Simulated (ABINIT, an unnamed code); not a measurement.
# CaF2 (Fluorite): G0W0 on several meshes in ABINIT

Wanted: mesh dependence and cost of G0W0 for CaF2 (Fluorite).

Method: PBE and many-body steps on it, plane waves, in ABINIT 10.8.3.

## (1) Set-up

It takes space group Fm-3m (No. 225, cubic). The conventional cell has a = 5.462 Å, b = 5.462 Å, c = 5.462 Å, α = 90.00°, β = 90.00°, γ = 90.00°. Nearest to Ca lie 8 F at 2.37 Å. Nearest to F lie 4 Ca at 2.37 Å. Farther neighbours and most contacts between anions are not listed.

As a file:

```cif
data_structure
_symmetry_space_group_name_H-M 'Fm-3m'
_symmetry_Int_Tables_number 225
_cell_length_a 5.4620
_cell_length_b 5.4620
_cell_length_c 5.4620
_cell_angle_alpha 90.000
_cell_angle_beta 90.000
_cell_angle_gamma 90.000
_cell_volume 162.95
loop_
_atom_site_label
_atom_site_type_symbol
_atom_site_symmetry_multiplicity
_atom_site_Wyckoff_symbol
_atom_site_fract_x
_atom_site_fract_y
_atom_site_fract_z
_atom_site_occupancy
Ca1 Ca 4 a 0.00000 0.00000 0.00000 1
F1 F 8 c 0.25000 0.75000 0.75000 1
```

The cell and positions come from the Crystallography Open Database and are kept as given unless a step says otherwise.

## (2) Empty states on the mesh, 6×6×6 mesh, 385 bands

This step: ABINIT 10.8.3; DFT, PBE, plane waves, norm-conserving pseudopotentials.

The sums over transitions need many empty states on a uniform mesh; this step solves for them.

run.abi

```
acell 3*1.0 Angstrom
rprim 
  -0.000000000000 2.731000000000 2.731000000000
  2.731000000000 0.000000000000 2.731000000000
  2.731000000000 2.731000000000 -0.000000000000
ntypat 2
znucl 20 9
natom 3
typat 1 2 2
xred 
  0.000000000000 0.000000000000 0.000000000000
  0.250000000000 0.250000000000 0.250000000000
  0.750000000000 0.750000000000 0.750000000000
pp_dirpath "pseudos"
pseudos "Ca.upf, F.upf"
ecut 36
ngkpt 6 6 6
nshiftk 1
shiftk 0 0 0
kptopt 1
chksymbreak 0
irdden 1
istwfk *1
nband 385
prtvol 0
optdriver 6
gwr_task "HDIAGO"
paral_kgb 0
occopt 1
indata_prefix "in"
outdata_prefix "out"
tmpdata_prefix "tmp"
```

Command:

```bash
$ OMP_NUM_THREADS=1 mpirun -n 4 abinit run.abi > log
```

The program printed:

```text
.Version 10.8.3 of ABINIT. v10.8.2 released Aug 2026.

 Symmetries : space group Fm -3 m (#225); Bravais cF (face-center cubic)
[... echo of the input left out ...]
== DATASET  1 ==================================================================
-   mpi_nproc: 4, omp_nthreads: 1 (-1 if OMP is not activated)

--- !DatasetInfo
iteration_state: {dtset: 1, }
dimensions: {natom: 3, nkpt: 16, mband: 385, nsppol: 1, nspinor: 1, nspden: 1, mpw: 2874, }
cutoff_energies: {ecut:  36.0, pawecutdg:  -1.0, }
[...]
Indirect band gap semiconductor
 Fundamental gap:     7.332 (eV)
   VBM:     1.210 (eV) at k: [ 5.0000E-01,  5.0000E-01,  0.0000E+00]
   CBM:     8.542 (eV) at k: [ 0.0000E+00,  0.0000E+00,  0.0000E+00]
 Direct gap:         7.585 (eV) at k: [ 0.0000E+00,  0.0000E+00,  0.0000E+00]

== END DATASET(S) ==============================================================
================================================================================

 -outvars: echo values of variables after computation  --------
           etotal      0.0000000000E+00
            nband         385
             nkpt          16
          spgroup         225
 [... the other variables as echoed above ...]

 Calculation completed.
```

Run time: 66 s. Hardware: 4 MPI ranks of Intel Xeon 6975P-C (Granite Rapids), shared host; peak memory 2 GiB; 4.3 min of CPU time.

This step gave:

```yaml
gap: 7.332 eV
k_of_the_valence_top: 0.5, 0.5, 0
k_of_the_conduction_bottom: 0, 0, 0
least_direct_gap: 7.585 eV
k_points_computed: 16
lowest_point_of_the_top_converged_band_above_the_valence_top: 240.7299 eV
```

On this mesh the gap is 7.332 eV.

The density comes from a self-consistent run that is not shown.

## (3) Screening, 6×6×6 mesh, 161 bands, screening to 212.2 eV

The RPA dielectric matrix is built and inverted for each q.

This step: RPA screening on PBE, plane waves, norm-conserving pseudopotentials.

Edit run.abi of step 2 so:

```diff
@@ -21,10 +21,11 @@
 chksymbreak 0
-irdden 1
 istwfk *1
-nband 385
-prtvol 0
-optdriver 6
-gwr_task "HDIAGO"
-paral_kgb 0
 occopt 1
+irdwfk 1
+optdriver 3
+nband 161
+ecuteps 7.8
+inclvkb 2
+awtr 1
+symchi 1
 indata_prefix "in"
```

The program printed:

```text
.Version 10.8.3 of ABINIT. v10.8.2 released Aug 2026.

 Symmetries : space group Fm -3 m (#225); Bravais cF (face-center cubic)
[... echo of the input left out ...]
== DATASET  1 ==================================================================
-   mpi_nproc: 4, omp_nthreads: 1 (-1 if OMP is not activated)

--- !DatasetInfo
iteration_state: {dtset: 1, }
dimensions: {natom: 3, nkpt: 16, mband: 161, nsppol: 1, nspinor: 1, nspden: 1, mpw: 2874, }
cutoff_energies: {ecut:  36.0, pawecutdg:  -1.0, }
electrons: {nelect:   2.40000000E+01, charge:   0.00000000E+00, occopt:   1.00000000E+00, tsmear:   1.00000000E-02, }

 SCREENING: Calculation of the susceptibility and dielectric matrices

 Based on a program developped by R.W. Godby, V. Olevano, G. Onida, and L. Reining.
 Incorporated in ABINIT by V. Olevano, G.-M. Rignanese, and M. Torrent.
.Using double precision arithmetic ; gwpc =  8

[... cell and pseudopotentials left out ...]
--------------------------------------------------------------------------------

 ==== K-mesh for the wavefunctions ====
 Number of points in the irreducible wedge :    16
[... list of points left out ...]
 Together with 48 symmetry operations and time-reversal symmetry
 yields   216 points in the full Brillouin Zone.

 ==== Q-mesh for the screening function ====
 Number of points in the irreducible wedge :    16
[... list of points left out ...]
 Together with 48 symmetry operations and time-reversal symmetry
 yields   216 points in the full Brillouin Zone.

 setmesh: FFT mesh size selected  =    30x   30x   30
          total number of points  =        27000

 vcoul_init : cutoff-mode = AUXILIARY_FUNCTION
 q-points for optical limit:   1
     1)      0.000010    0.000020    0.000030

- screening: taking advantage of time-reversal symmetry
- Maximum band index for partially occupied states nbvw = 12
- Remaining bands to be divided among processors   nbcw = 149
- Number of bands treated by each node ~37

 Number of electrons calculated from density =   24.0000; Expected =   24.0000
 average of density, n =  0.087301
 r_s =    1.3984
 omega_plasma =   28.5013 [eV]

 calculating chi0 at frequencies [eV] :
  1    0.000000E+00    0.000000E+00
  2    0.000000E+00    2.850135E+01

--------------------------------------------------------------------------------
  q-point number  1        q = ( 0.000000, 0.000000, 0.000000) [r.l.u.]
--------------------------------------------------------------------------------
[... chi0 elements left out ...]
 For q-point:  0.000010 0.000020 0.000030
  dielectric constant =   2.1787
  dielectric constant without local fields =   2.3653

  Average fulfillment of the sum rule on Im[epsilon] for q-point    1 :     73.10  [%]
[... wings left out ...]
  q-point number  2        q = ( 0.166667, 0.000000, 0.000000) [r.l.u.]
--------------------------------------------------------------------------------
[... chi0 elements left out ...]
  Average fulfillment of the sum rule on Im[epsilon] for q-point    2 :     82.83  [%]

 [... 14 further q-points ...]
```

Run time: 5.5 min. Hardware: 4 MPI ranks; peak memory 2 GiB.

This step gave:

| Property | Result |
| --- | --- |
| ε∞ with local fields, on this mesh, along the program's q direction | 2.179 |
| the same without local fields | 2.365 |
| plasma frequency | 28.50 eV |
| plane waves in the screening matrix | 283 |

Local fields lower ε∞ by 8 %.

## (4) 6×6×6

The self-energy is evaluated for the states that the input lists, and the levels follow from it, in one-shot runs by the linearised quasiparticle equation.

This step: G0W0 on PBE, plane waves, norm-conserving pseudopotentials.

Edit run.abi of step 3 so:

```diff
@@ -24,8 +24,17 @@
 irdwfk 1
-optdriver 3
+optdriver 4
 nband 161
+gwcalctyp 0
+ecutsigx 36
+symsigma 1
+nkptgw 2
+kptgw 
+  0.5000000000 0.5000000000 0.0000000000
+  0.0000000000 0.0000000000 0.0000000000
+bdgw 
+  10 14
+  10 15
 ecuteps 7.8
-inclvkb 2
-awtr 1
-symchi 1
+irdscr 1
+ppmodel 1
 indata_prefix "in"
```

The program printed:

```text
.Version 10.8.3 of ABINIT. v10.8.2 released Aug 2026.

 Symmetries : space group Fm -3 m (#225); Bravais cF (face-center cubic)
[... echo of the input left out ...]
== DATASET  1 ==================================================================
-   mpi_nproc: 4, omp_nthreads: 1 (-1 if OMP is not activated)

--- !DatasetInfo
iteration_state: {dtset: 1, }
dimensions: {natom: 3, nkpt: 16, mband: 161, nsppol: 1, nspinor: 1, nspden: 1, mpw: 2874, }
cutoff_energies: {ecut:  36.0, pawecutdg:  -1.0, }
electrons: {nelect:   2.40000000E+01, charge:   0.00000000E+00, occopt:   1.00000000E+00, tsmear:   1.00000000E-02, }

 SIGMA: Calculation of the GW corrections

 Based on a program developped by R.W. Godby, V. Olevano, G. Onida, and L. Reining.
 Incorporated in ABINIT by V. Olevano, G.-M. Rignanese, and M. Torrent.
.Using double precision arithmetic ; gwpc =  8

[... cell and pseudopotentials left out ...]
--------------------------------------------------------------------------------

 ==== K-mesh for the wavefunctions ====
 Number of points in the irreducible wedge :    16
[... list of points left out ...]
 Together with 48 symmetry operations and time-reversal symmetry
 yields   216 points in the full Brillouin Zone.

 ==== Q-mesh for screening function ====
 Number of points in the irreducible wedge :    16
[... list of points left out ...]
 Together with 48 symmetry operations and time-reversal symmetry
 yields   216 points in the full Brillouin Zone.

 vcoul_init : cutoff-mode = AUXILIARY_FUNCTION
 q-points for optical limit:   1
     1)      0.000010    0.000020    0.000030
 setmesh: FFT mesh size selected  =    40x   40x   40
          total number of points  =        64000

 Number of electrons calculated from density =   24.0000; Expected =   24.0000
 average of density, n =  0.087301
 r_s =    1.3984
 omega_plasma =   28.5013 [eV]

 === KS Band Gaps ===
  >>>> For spin  1
   Minimum direct gap =   7.5850 [eV], located at k-point      :   0.0000  0.0000  0.0000
   Fundamental gap    =   7.3322 [eV], Top of valence bands at :   0.5000  0.5000  0.0000
                                       Bottom of conduction at :   0.0000  0.0000  0.0000
 SIGMA fundamental parameters:
 PLASMON POLE MODEL  1
 number of plane-waves for SigmaX                 2741
 number of plane-waves for SigmaC and W            283
 number of plane-waves for wavefunctions          2741
 number of bands                                   161
 number of independent spin polarizations            1
 number of spinorial components                      1
 number of k-points in IBZ                          16
 number of q-points in IBZ                          16
 number of symmetry operations                      48
 number of k-points in BZ                          216
 number of q-points in BZ                          216
 number of frequencies for dSigma/dE                 9
 frequency step for dSigma/dE [eV]                0.25
 number of omega for Sigma on real axis              0
 max omega for Sigma on real axis  [eV]           0.00
 zcut for avoiding poles [eV]                     0.10

 EPSILON^-1 parameters (SCR file):
 dimension of the eps^-1 matrix on file            283
 dimension of the eps^-1 matrix used               283
 number of plane-waves for wavefunctions          2741
 number of bands                                   161
 number of q-points in IBZ                          16
 number of frequencies                               2
 number of real frequencies                          1
 number of imag frequencies                          1

 matrix elements of self-energy operator (all in [eV])

 Perturbative Calculation

--- !SelfEnergy_ee
iteration_state: {dtset: 1, }
kpoint     : [   0.500,    0.500,    0.000, ]
spin       : 1
KS_gap     :    8.145
QP_gap     :   12.500
Delta_QP_KS:    4.355
data: !SigmaeeData |
     Band     E0 <VxcDFT>   SigX SigC(E0)      Z dSigC/dE  Sig(E)    E-E0       E
       10   0.851 -22.573 -30.137   4.902   0.814  -0.229 -24.739  -2.166  -1.315
       11   0.851 -22.573 -30.137   4.902   0.814  -0.229 -24.739  -2.166  -1.315
       12   1.210 -23.182 -30.767   4.986   0.813  -0.230 -25.296  -2.113  -0.904
       13   9.354 -13.312  -7.386  -3.368   0.876  -0.141 -11.070   2.242  11.596
       14  10.751 -15.901  -8.408  -3.998   0.872  -0.147 -12.853   3.048  13.799

--- !SelfEnergy_ee
iteration_state: {dtset: 1, }
kpoint     : [   0.000,    0.000,    0.000, ]
spin       : 1
KS_gap     :    7.585
QP_gap     :   10.662
Delta_QP_KS:    3.077
data: !SigmaeeData |
     Band     E0 <VxcDFT>   SigX SigC(E0)      Z dSigC/dE  Sig(E)    E-E0       E
       10   0.957 -22.744 -30.353   4.929   0.814  -0.229 -24.925  -2.181  -1.224
       11   0.957 -22.744 -30.353   4.929   0.814  -0.229 -24.925  -2.181  -1.224
       12   0.957 -22.744 -30.353   4.929   0.814  -0.229 -24.925  -2.181  -1.224
       13   8.542  -9.286  -5.120  -3.159   0.890  -0.124  -8.390   0.896   9.437
       14  10.399 -14.763  -7.265  -4.049   0.874  -0.144 -11.748   3.015  13.415
       15  10.399 -14.763  -7.265  -4.049   0.874  -0.144 -11.748   3.015  13.415

== END DATASET(S) ==============================================================
================================================================================

 -outvars: echo values of variables after computation  --------
           etotal      0.0000000000E+00
            nband         161
             nkpt          16
          spgroup         225
 [... the other variables as echoed above ...]

 Calculation completed.
```

Elapsed: 34 s, on 4 MPI ranks; peak memory 2 GiB; 2.2 min of CPU time.

Numbers from this step:

* G0W0 gap on the points computed: 10.34 eV
* starting gap on the mesh: 7.332 eV
* k of the valence top: 0.5, 0.5, 0
* k of the conduction bottom: 0, 0, 0
* Z at the valence top: 0.813
* Z at the conduction bottom: 0.89
* least direct G0W0 gap on the computed points: 10.66 eV

The gap on the mesh goes from 7.33 eV to 10.34 eV, a correction of +3.01 eV.

## (5) Empty states on the mesh, 4×4×4 mesh, 169 bands

This step: DFT, PBE, plane waves, norm-conserving pseudopotentials.

Edit run.abi of step 4 so:

```diff
@@ -16,3 +16,3 @@
 ecut 36
-ngkpt 6 6 6
+ngkpt 4 4 4
 nshiftk 1
@@ -21,20 +21,10 @@
 chksymbreak 0
+irdden 1
 istwfk *1
+nband 169
+prtvol 0
+optdriver 6
+gwr_task "HDIAGO"
+paral_kgb 0
 occopt 1
-irdwfk 1
-optdriver 4
-nband 161
-gwcalctyp 0
-ecutsigx 36
-symsigma 1
-nkptgw 2
-kptgw 
-  0.5000000000 0.5000000000 0.0000000000
-  0.0000000000 0.0000000000 0.0000000000
-bdgw 
-  10 14
-  10 15
-ecuteps 7.8
-irdscr 1
-ppmodel 1
 indata_prefix "in"
```

The program printed:

```text
[banner, memory and clock lines left out]
.Version 10.8.3 of ABINIT. v10.8.2 released Aug 2026.

 Symmetries : space group Fm -3 m (#225); Bravais cF (face-center cubic)
[... echo of the input left out ...]
== DATASET  1 ==================================================================
-   mpi_nproc: 4, omp_nthreads: 1 (-1 if OMP is not activated)

--- !DatasetInfo
iteration_state: {dtset: 1, }
dimensions: {natom: 3, nkpt: 8, mband: 169, nsppol: 1, nspinor: 1, nspden: 1, mpw: 2874, }
cutoff_energies: {ecut:  36.0, pawecutdg:  -1.0, }
[...]
Integrated=    2.4000E+01

 === KS gaps after direct diagonalization ===
 Indirect band gap semiconductor
 Fundamental gap:     7.332 (eV)
   VBM:     1.210 (eV) at k: [ 5.0000E-01,  5.0000E-01,  0.0000E+00]
   CBM:     8.542 (eV) at k: [ 0.0000E+00,  0.0000E+00,  0.0000E+00]
 Direct gap:         7.585 (eV) at k: [ 0.0000E+00,  0.0000E+00,  0.0000E+00]

== END DATASET(S) ==============================================================

 -outvars: echo values of variables after computation  --------
           etotal      0.0000000000E+00
            nband         169
             nkpt           8
          spgroup         225
 [... the other variables as echoed above ...]

 Calculation completed.
```

Run time: 31 s. Hardware: 4 MPI ranks; peak memory 2 GiB; 2.1 min of CPU time.

Numbers from this step:

```yaml
gap: 7.332 eV
k_of_the_valence_top: 0.5, 0.5, 0
k_of_the_conduction_bottom: 0, 0, 0
least_direct_gap: 7.585 eV
k_points_computed: 8
lowest_point_of_the_top_converged_band_above_the_valence_top: 129.6972 eV
```

On this mesh the gap is 7.332 eV.

[end of part 1 of 2]

[Paths, hosts, dates, memory and timing lines, banners, echoed tables and standing remarks are left out of the program output.]

[Logs are printed without paths, hosts, clocks, repeated set-up lines and the standing remarks that a program may print on its own settings, such as how far it seeks lower states.]

[Runs of the session that timed out or met a known fault of the program may be left out.]

[Hosts, paths, dates, database ids (printed as entryN), source tags and the programs' standing remarks are cut or masked in the printed files.]

[G0W0 gaps are taken among the corrected bands and points alone; a level outside them can change the order at an edge.]

[Where the unnamed code stands beside ABINIT at settings called matched, ABINIT's density can come from a denser mesh and the files from another edition; pairs whose starting gaps differed by over 0.03 eV were left out, so agreement reads better than it is.]
